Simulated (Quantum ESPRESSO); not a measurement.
# The valence band of MgSe as photoemission sees it, part 5 of 18

Wanted: projected DOS of MgSe, weighted into photoemission and X-ray emission spectra, at several levels of theory.

Quantum ESPRESSO 7.5; DFT, PBEsol, plane waves, ultrasoft GBRV pseudopotentials, scalar-relativistic (the session's first sound run).

So far. Step 5 (The base run: bands): At this level the gap is 1.77 eV on the path. Step 5 (The base run: bands): The path shows an indirect gap of 1.77 eV (valence top at Γ, conduction bottom at X). The least direct gap is 2.50 eV.

The database entry behind the starting cell differs from later determinations by our own check (0.1 to 0.3 % short, probably kX units), so it need not match the best structure at ambient conditions.

### 6. With spin–orbit coupling: self-consistent run

This step: DFT, PBEsol, plane waves, norm-conserving PseudoDojo pseudopotentials, with spin-orbit coupling (Quantum ESPRESSO 7.5).

Spin–orbit coupling splits and shifts levels of heavy atoms, so the bands are solved again with spinors.

The input, scf.in:

```
&control
  calculation = 'scf'
  prefix = 'pes'
  outdir = './tmp'
  pseudo_dir = './pp'
  tprnfor = .true.
  tstress = .true.
/
&system
  ibrav = 0
  nat = 2
  ntyp = 2
  ecutwfc = 86.0
  ecutrho = 344.0
  occupations = 'smearing'
  nbnd = 42
  smearing = 'fd'
  degauss = 0.00147
  noncolin = .true.
  lspinorb = .true.
/
&electrons
  conv_thr = 1.2e-08
  mixing_beta = 0.5
  electron_maxstep = 120
/
ATOMIC_SPECIES
Se 78.9710 Se.upf
Mg 24.3050 Mg.upf
CELL_PARAMETERS angstrom
 0.000000000 2.725500000 2.725500000
 2.725500000 0.000000000 2.725500000
 2.725500000 2.725500000 0.000000000
ATOMIC_POSITIONS crystal
Se 0.500000000 0.500000000 0.500000000
Mg 0.000000000 0.000000000 0.000000000
K_POINTS automatic
10 10 10 0 0 0
```

Started as:

```bash
> OMP_NUM_THREADS=1 mpirun -n 4 pw.x -nk 4 -in scf.in > scf.out
```

What it wrote:

```text
[banner, memory and clock lines left out]
Program PWSCF v.7.5 starts

          URL

     Message from routine setup:
     using ibrav=0 with symmetry is DISCOURAGED, use correct ibrav instead

     G-vector sticks info

     bravais-lattice index     =            0
     lattice parameter (alat)  =       7.2838  a.u.
     unit-cell volume          =     273.2531 (a.u.)^3
     number of atoms/cell      =            2
     number of atomic types    =            2
     number of electrons       =        26.00
     number of Kohn-Sham states=           42
     kinetic-energy cutoff     =      86.0000  Ry
     charge density cutoff     =     344.0000  Ry
     scf convergence threshold =      1.2E-08
     mixing beta               =       0.5000
     number of iterations used =            8  plain     mixing
     Exchange-correlation= PBESOL
                           (   1   4  10   8   0   0   0)
     Non magnetic calculation with spin-orbit

     celldm(1)=   7.283834  celldm(2)=   0.000000  celldm(3)=   0.000000
     celldm(4)=   0.000000  celldm(5)=   0.000000  celldm(6)=   0.000000

     crystal axes: (cart. coord. in units of alat)
               a(1) = (   0.000000   0.707107   0.707107 )
               a(2) = (   0.707107   0.000000   0.707107 )
               a(3) = (   0.707107   0.707107   0.000000 )

     reciprocal axes: (cart. coord. in units 2 pi/alat)
               b(1) = ( -0.707107  0.707107  0.707107 )
               b(2) = (  0.707107 -0.707107  0.707107 )
               b(3) = (  0.707107  0.707107 -0.707107 )

     PseudoPot. # 1 for Se read from file:
     ./pp/Se.upf
     Pseudo is Norm-conserving + core correction, Zval = 16.0
     Generated using ONCVPSP code by D. R. Hamann
     Using radial grid of 1214 points, 10 beta functions with:
                l(1) =   0
                l(2) =   0
                l(3) =   1
                l(4) =   1
                l(5) =   1
                l(6) =   1
                l(7) =   2
                l(8) =   2
                l(9) =   2
               l(10) =   2

     PseudoPot. # 2 for Mg read from file:
     ./pp/Mg.upf
     Pseudo is Norm-conserving, Zval = 10.0
     Generated using ONCVPSP code by D. R. Hamann
     Using radial grid of 1510 points,  6 beta functions with:
                l(1) =   0
                l(2) =   0
                l(3) =   1
                l(4) =   1
                l(5) =   1
                l(6) =   1

     atomic species   valence    mass     pseudopotential
     Se               16.00    78.97100     Se( 1.00)
     Mg               10.00    24.30500     Mg( 1.00)

     48 Sym. Ops., with inversion, found

   Cartesian axes

     site n.     atom                  positions (alat units)
         1        Se     tau(   1) = (   0.7071068   0.7071068   0.7071068  )
         2        Mg     tau(   2) = (   0.0000000   0.0000000   0.0000000  )

     number of k points=    47  Fermi-Dirac smearing, width (Ry)=  0.0015
                       cart. coord. in units 2pi/alat
        k(    1) = (   0.0000000   0.0000000   0.0000000), wk =   0.0010000
        k(    2) = (   0.0707107   0.0707107  -0.0707107), wk =   0.0080000
        k(    3) = (   0.1414214   0.1414214  -0.1414214), wk =   0.0080000
        k(    4) = (   0.2121320   0.2121320  -0.2121320), wk =   0.0080000
        k(    5) = (   0.2828427   0.2828427  -0.2828427), wk =   0.0080000
        k(    6) = (  -0.3535534  -0.3535534   0.3535534), wk =   0.0040000
        k(    7) = (   0.1414214  -0.0000000   0.0000000), wk =   0.0060000
        k(    8) = (   0.2121320   0.0707107  -0.0707107), wk =   0.0240000
        k(    9) = (   0.2828427   0.1414214  -0.1414214), wk =   0.0240000
        k(   10) = (   0.3535534   0.2121320  -0.2121320), wk =   0.0240000
        k(   11) = (  -0.2828427  -0.4242641   0.4242641), wk =   0.0240000
        k(   12) = (  -0.2121320  -0.3535534   0.3535534), wk =   0.0240000
        k(   13) = (  -0.1414214  -0.2828427   0.2828427), wk =   0.0240000
        k(   14) = (  -0.0707107  -0.2121320   0.2121320), wk =   0.0240000
        k(   15) = (   0.0000000  -0.1414214   0.1414214), wk =   0.0120000
        k(   16) = (   0.2828427  -0.0000000   0.0000000), wk =   0.0060000
[...]
k(   40) = (   0.0000000  -0.2828427   0.4242641), wk =   0.0240000
        k(   41) = (  -0.1414214  -0.5656854   0.7071068), wk =   0.0240000
        k(   42) = (  -0.0707107  -0.4949747   0.6363961), wk =   0.0480000
        k(   43) = (   0.0000000  -0.4242641   0.5656854), wk =   0.0240000
        k(   44) = (  -0.7071068   0.1414214   0.0000000), wk =   0.0120000
        k(   45) = (  -0.1414214  -0.4242641   0.7071068), wk =   0.0240000
        k(   46) = (  -0.0707107  -0.3535534   0.6363961), wk =   0.0240000
        k(   47) = (  -0.7071068   0.2828427   0.0000000), wk =   0.0120000

     Dense  grid:    29603 G-vectors     FFT dimensions: (  45,  45,  45)

     Initial potential from superposition of free atoms

     starting charge      25.9991, renormalised to      26.0000
     Starting wfcs are   28 randomized atomic wfcs +   14 random wfcs

     per-process dynamical memory:   100.7 Mb

     Self-consistent Calculation

     iteration #  1     ecut=    86.00 Ry     beta= 0.50
     Davidson diagonalization with overlap
     ethr =  1.00E-02,  avg # of iterations =  5.2

     Threshold (ethr) on eigenvalues was too large:
     Diagonalizing with lowered threshold

     Davidson diagonalization with overlap
     ethr =  2.26E-04,  avg # of iterations =  3.9

     total energy              =    -360.95620051 Ry
     estimated scf accuracy    <       0.05850520 Ry

     iteration #  2     ecut=    86.00 Ry     beta= 0.50
     Davidson diagonalization with overlap
     ethr =  2.25E-04,  avg # of iterations =  2.3

     total energy              =    -360.96433636 Ry
     estimated scf accuracy    <       0.00300588 Ry

     iteration #  3     ecut=    86.00 Ry     beta= 0.50
     Davidson diagonalization with overlap
     ethr =  1.16E-05,  avg # of iterations =  6.0

     total energy              =    -360.96440587 Ry
     estimated scf accuracy    <       0.00051877 Ry

     iteration #  4     ecut=    86.00 Ry     beta= 0.50
     Davidson diagonalization with overlap
     ethr =  2.00E-06,  avg # of iterations =  2.6

     total energy              =    -360.96443686 Ry
     estimated scf accuracy    <       0.00001081 Ry

     iteration #  5     ecut=    86.00 Ry     beta= 0.50
     Davidson diagonalization with overlap
     ethr =  4.16E-08,  avg # of iterations =  2.1

     total energy              =    -360.96443915 Ry
     estimated scf accuracy    <       0.00000057 Ry

     iteration #  6     ecut=    86.00 Ry     beta= 0.50
     Davidson diagonalization with overlap
     ethr =  2.19E-09,  avg # of iterations =  2.0

     total energy              =    -360.96443926 Ry
     estimated scf accuracy    <       0.00000003 Ry

     iteration #  7     ecut=    86.00 Ry     beta= 0.50
     Davidson diagonalization with overlap
     ethr =  1.21E-10,  avg # of iterations =  2.1

     End of self-consistent calculation

          k = 0.0000 0.0000 0.0000 (  3695 PWs)   bands (ev):

   -67.0252 -67.0252 -38.8425 -38.8425 -38.8425 -38.8425 -37.9502 -37.9502
   -37.9502 -37.9502 -37.9453 -37.9453 -34.1589 -34.1589 -33.8710 -33.8710
   -33.8710 -33.8710  -4.9864  -4.9864   7.6958   7.6958   8.1239   8.1239
     8.1239   8.1239  10.4815  10.4815  15.3581  15.3581  15.3581  15.3581
    15.3691  15.3691  18.0055  18.0055  18.0055  18.0055  18.7961  18.7961
    19.1282  19.1282

          k = 0.0707 0.0707-0.0707 (  3692 PWs)   bands (ev):

   -67.0251 -67.0251 -38.8425 -38.8425 -38.8425 -38.8425 -37.9502 -37.9502
   -37.9502 -37.9502 -37.9452 -37.9452 -34.1591 -34.1591 -33.8712 -33.8712
   -33.8710 -33.8710  -4.9000  -4.9000   7.0570   7.0570   7.8132   7.8132
     8.0554   8.0554  11.2139  11.2139  15.0800  15.0800  15.5366  15.5366
    15.5407  15.5407  17.1323  17.1323  17.1462  17.1462  18.8471  18.8471
    19.8252  19.8252

          k = 0.1414 0.1414-0.1414 (  3689 PWs)   bands (ev):

   -67.0251 -67.0251 -38.8426 -38.8426 -38.8425 -38.8425 -37.9503 -37.9503
   -37.9501 -37.9501 -37.9452 -37.9452 -34.1594 -34.1594 -33.8718 -33.8718
   -33.8710 -33.8710  -4.6575  -4.6575   5.6293   5.6293   7.6239   7.6239
     7.8900   7.8900  11.9483  11.9483  15.2207  15.2207  15.3719  15.3719
    15.3728  15.3728  17.0398  17.0398  17.0539  17.0539  18.2259  18.2259
    22.0450  22.0457

          k = 0.2121 0.2121-0.2121 (  3687 PWs)   bands (ev):

   -67.0251 -67.0251 -38.8426 -38.8426 -38.8424 -38.8424 -37.9503 -37.9503
[...]
24.7866  24.7874

          k = 0.2828 0.2828-0.2828 (  3684 PWs)   bands (ev):

[...]
24.5159  24.5208

          k =-0.3536-0.3536 0.3536 (  3708 PWs)   bands (ev):

[...]
22.3090  22.3090

          k = 0.1414-0.0000 0.0000 (  3683 PWs)   bands (ev):

[...]
19.5334  19.5337

          k = 0.2121 0.0707-0.0707 (  3685 PWs)   bands (ev):

[...]
20.9465  20.9465

          k = 0.2828 0.1414-0.1414 (  3675 PWs)   bands (ev):

[...]
23.0850  23.0851

          k = 0.3536 0.2121-0.2121 (  3683 PWs)   bands (ev):

[...]
24.3343  24.3345

          k =-0.2828-0.4243 0.4243 (  3689 PWs)   bands (ev):

[...]
22.6015  22.6015

          k =-0.2121-0.3536 0.3536 (  3694 PWs)   bands (ev):

[...]
22.8836  22.8836

          k =-0.1414-0.2828 0.2828 (  3686 PWs)   bands (ev):

[...]
23.8614  23.8614

          k =-0.0707-0.2121 0.2121 (  3688 PWs)   bands (ev):

[...]
21.9089  21.9089

          k = 0.0000-0.1414 0.1414 (  3689 PWs)   bands (ev):

[...]
20.2186  20.2186

          k = 0.2828-0.0000 0.0000 (  3651 PWs)   bands (ev):

[...]
20.5752  20.5752

          k = 0.3536 0.0707-0.0707 (  3675 PWs)   bands (ev):

[...]
k = 0.4243 0.1414-0.1414 (  3682 PWs)   bands (ev):

[...]
k =-0.2121-0.4950 0.4950 (  3678 PWs)   bands (ev):

[...]
k =-0.1414-0.4243 0.4243 (  3669 PWs)   bands (ev):

[...]
k =-0.0707-0.3536 0.3536 (  3683 PWs)   bands (ev):

[...]
k = 0.0000-0.2828 0.2828 (  3693 PWs)   bands (ev):

[...]
k = 0.4243 0.0000-0.0000 (  3663 PWs)   bands (ev):

[...]
k = 0.4950 0.0707-0.0707 (  3672 PWs)   bands (ev):

[...]
k =-0.1414-0.5657 0.5657 (  3687 PWs)   bands (ev):

[...]
k =-0.0707-0.4950 0.4950 (  3682 PWs)   bands (ev):

[...]
k =-0.0000-0.4243 0.4243 (  3689 PWs)   bands (ev):

[...]
k = 0.5657-0.0000 0.0000 (  3680 PWs)   bands (ev):

[...]
k =-0.0707-0.6364 0.6364 (  3673 PWs)   bands (ev):

[...]
k = 0.0000-0.5657 0.5657 (  3684 PWs)   bands (ev):

[...]
k =-0.7071 0.0000 0.0000 (  3692 PWs)   bands (ev):

[...]
k = 0.2828 0.1414 0.0000 (  3673 PWs)   bands (ev):

[...]
k = 0.3536 0.2121-0.0707 (  3679 PWs)   bands (ev):

[...]
k =-0.2828-0.4243 0.5657 (  3681 PWs)   bands (ev):

[...]
k =-0.2121-0.3536 0.4950 (  3672 PWs)   bands (ev):

[...]
k = 0.4243 0.1414-0.0000 (  3669 PWs)   bands (ev):

[...]
k =-0.2121-0.4950 0.6364 (  3683 PWs)   bands (ev):

[...]
k =-0.1414-0.4243 0.5657 (  3668 PWs)   bands (ev):

[...]
k =-0.0707-0.3536 0.4950 (  3674 PWs)   bands (ev):

[...]
k = 0.0000-0.2828 0.4243 (  3690 PWs)   bands (ev):

[...]
22.9005  22.9005

          k =-0.1414-0.5657 0.7071 (  3687 PWs)   bands (ev):

[...]
24.4338  24.4339

          k =-0.0707-0.4950 0.6364 (  3687 PWs)   bands (ev):

[...]
24.1606  24.1606

          k = 0.0000-0.4243 0.5657 (  3690 PWs)   bands (ev):

[...]
24.3824  24.3824

          k =-0.7071 0.1414 0.0000 (  3678 PWs)   bands (ev):

[...]
24.1100  24.1100

          k =-0.1414-0.4243 0.7071 (  3670 PWs)   bands (ev):

[...]
23.6703  23.6703

          k =-0.0707-0.3536 0.6364 (  3682 PWs)   bands (ev):

[...]
-33.8724 -33.8724  -3.5378  -3.5378   4.2370   4.2370   4.8253   4.8253
     5.8520   5.8520  12.4967  12.4967  14.3606  14.3606  15.7662  15.7662
    16.0304  16.0304  19.8144  19.8144  20.8665  20.8666  23.4914  23.4914
    24.4519  24.4519

          k =-0.7071 0.2828 0.0000 (  3686 PWs)   bands (ev):

   -67.0250 -67.0250 -38.8424 -38.8424 -38.8423 -38.8423 -37.9501 -37.9501
   -37.9500 -37.9500 -37.9449 -37.9449 -34.1608 -34.1608 -33.8733 -33.8733
   -33.8725 -33.8725  -3.5040  -3.5040   4.2872   4.2872   5.0063   5.0063
     5.4870   5.4870  12.0767  12.0767  14.3807  14.3807  15.4458  15.4458
    16.6354  16.6354  20.6983  20.6983  21.4834  21.4834  22.7707  22.7707
    24.3893  24.3893

     the Fermi energy is     9.0148 ev

!    total energy              =    -360.96443926 Ry
     estimated scf accuracy    <          1.4E-09 Ry
     smearing contrib. (-TS)   =       0.00000000 Ry
     internal energy E=F+TS    =    -360.96443926 Ry

     The total energy is F=E-TS. E is the sum of the following terms:
     one-electron contribution =    -213.38578992 Ry
     hartree contribution      =     108.35956245 Ry
     xc contribution           =     -63.63210473 Ry
     ewald contribution        =    -192.30610706 Ry

     convergence has been achieved in   7 iterations

     Forces acting on atoms (cartesian axes, Ry/au):

     atom    1 type  1   force =    -0.00000000   -0.00000000    0.00000000
     atom    2 type  2   force =    -0.00000000    0.00000000    0.00000000

     Total force =     0.000000     Total SCF correction =     0.000000

     Computing stress (Cartesian axis) and pressure

          total   stress  (Ry/bohr**3)                   (kbar)     P=        0.56
   0.00000381   0.00000000   0.00000000            0.56        0.00        0.00
   0.00000000   0.00000381   0.00000000            0.00        0.56        0.00
   0.00000000   0.00000000   0.00000381            0.00        0.00        0.56

     XML data file, charge density, pseudopotentials, collected wavefunctions

                                        0.00s GPU  (     418 calls)
```

Run time: 55 s. Hardware: 4 MPI ranks of Arm Neoverse V2, shared host.

Numbers from this step:

| Item | Value |
| --- | --- |
| free energy | -4911.1714 eV |
| Fermi energy | 9.015 eV |
| pressure | 0.05600 GPa |
| gap on the k-mesh | 1.632 eV |

The run ends at a pressure of 0.06 GPa.

(Part 5 of 18 ends here.)

[Logs are printed without paths, hosts, clocks, repeated set-up lines and the standing remarks that a program may print on its own settings, such as how far it seeks lower states.]

[Hosts, paths, dates, database ids (printed as entryN), source tags and the programs' standing remarks are cut or masked in the printed files.]

[Maps of the electrostatic potential energy from the unnamed code leave out the sawtooth potential of an applied field or a dipole correction, so their vacuum need not be flat; work functions include it.]

[Peak lists hold at most the 14 tallest peaks of each spectrum; further lines can be left out.]
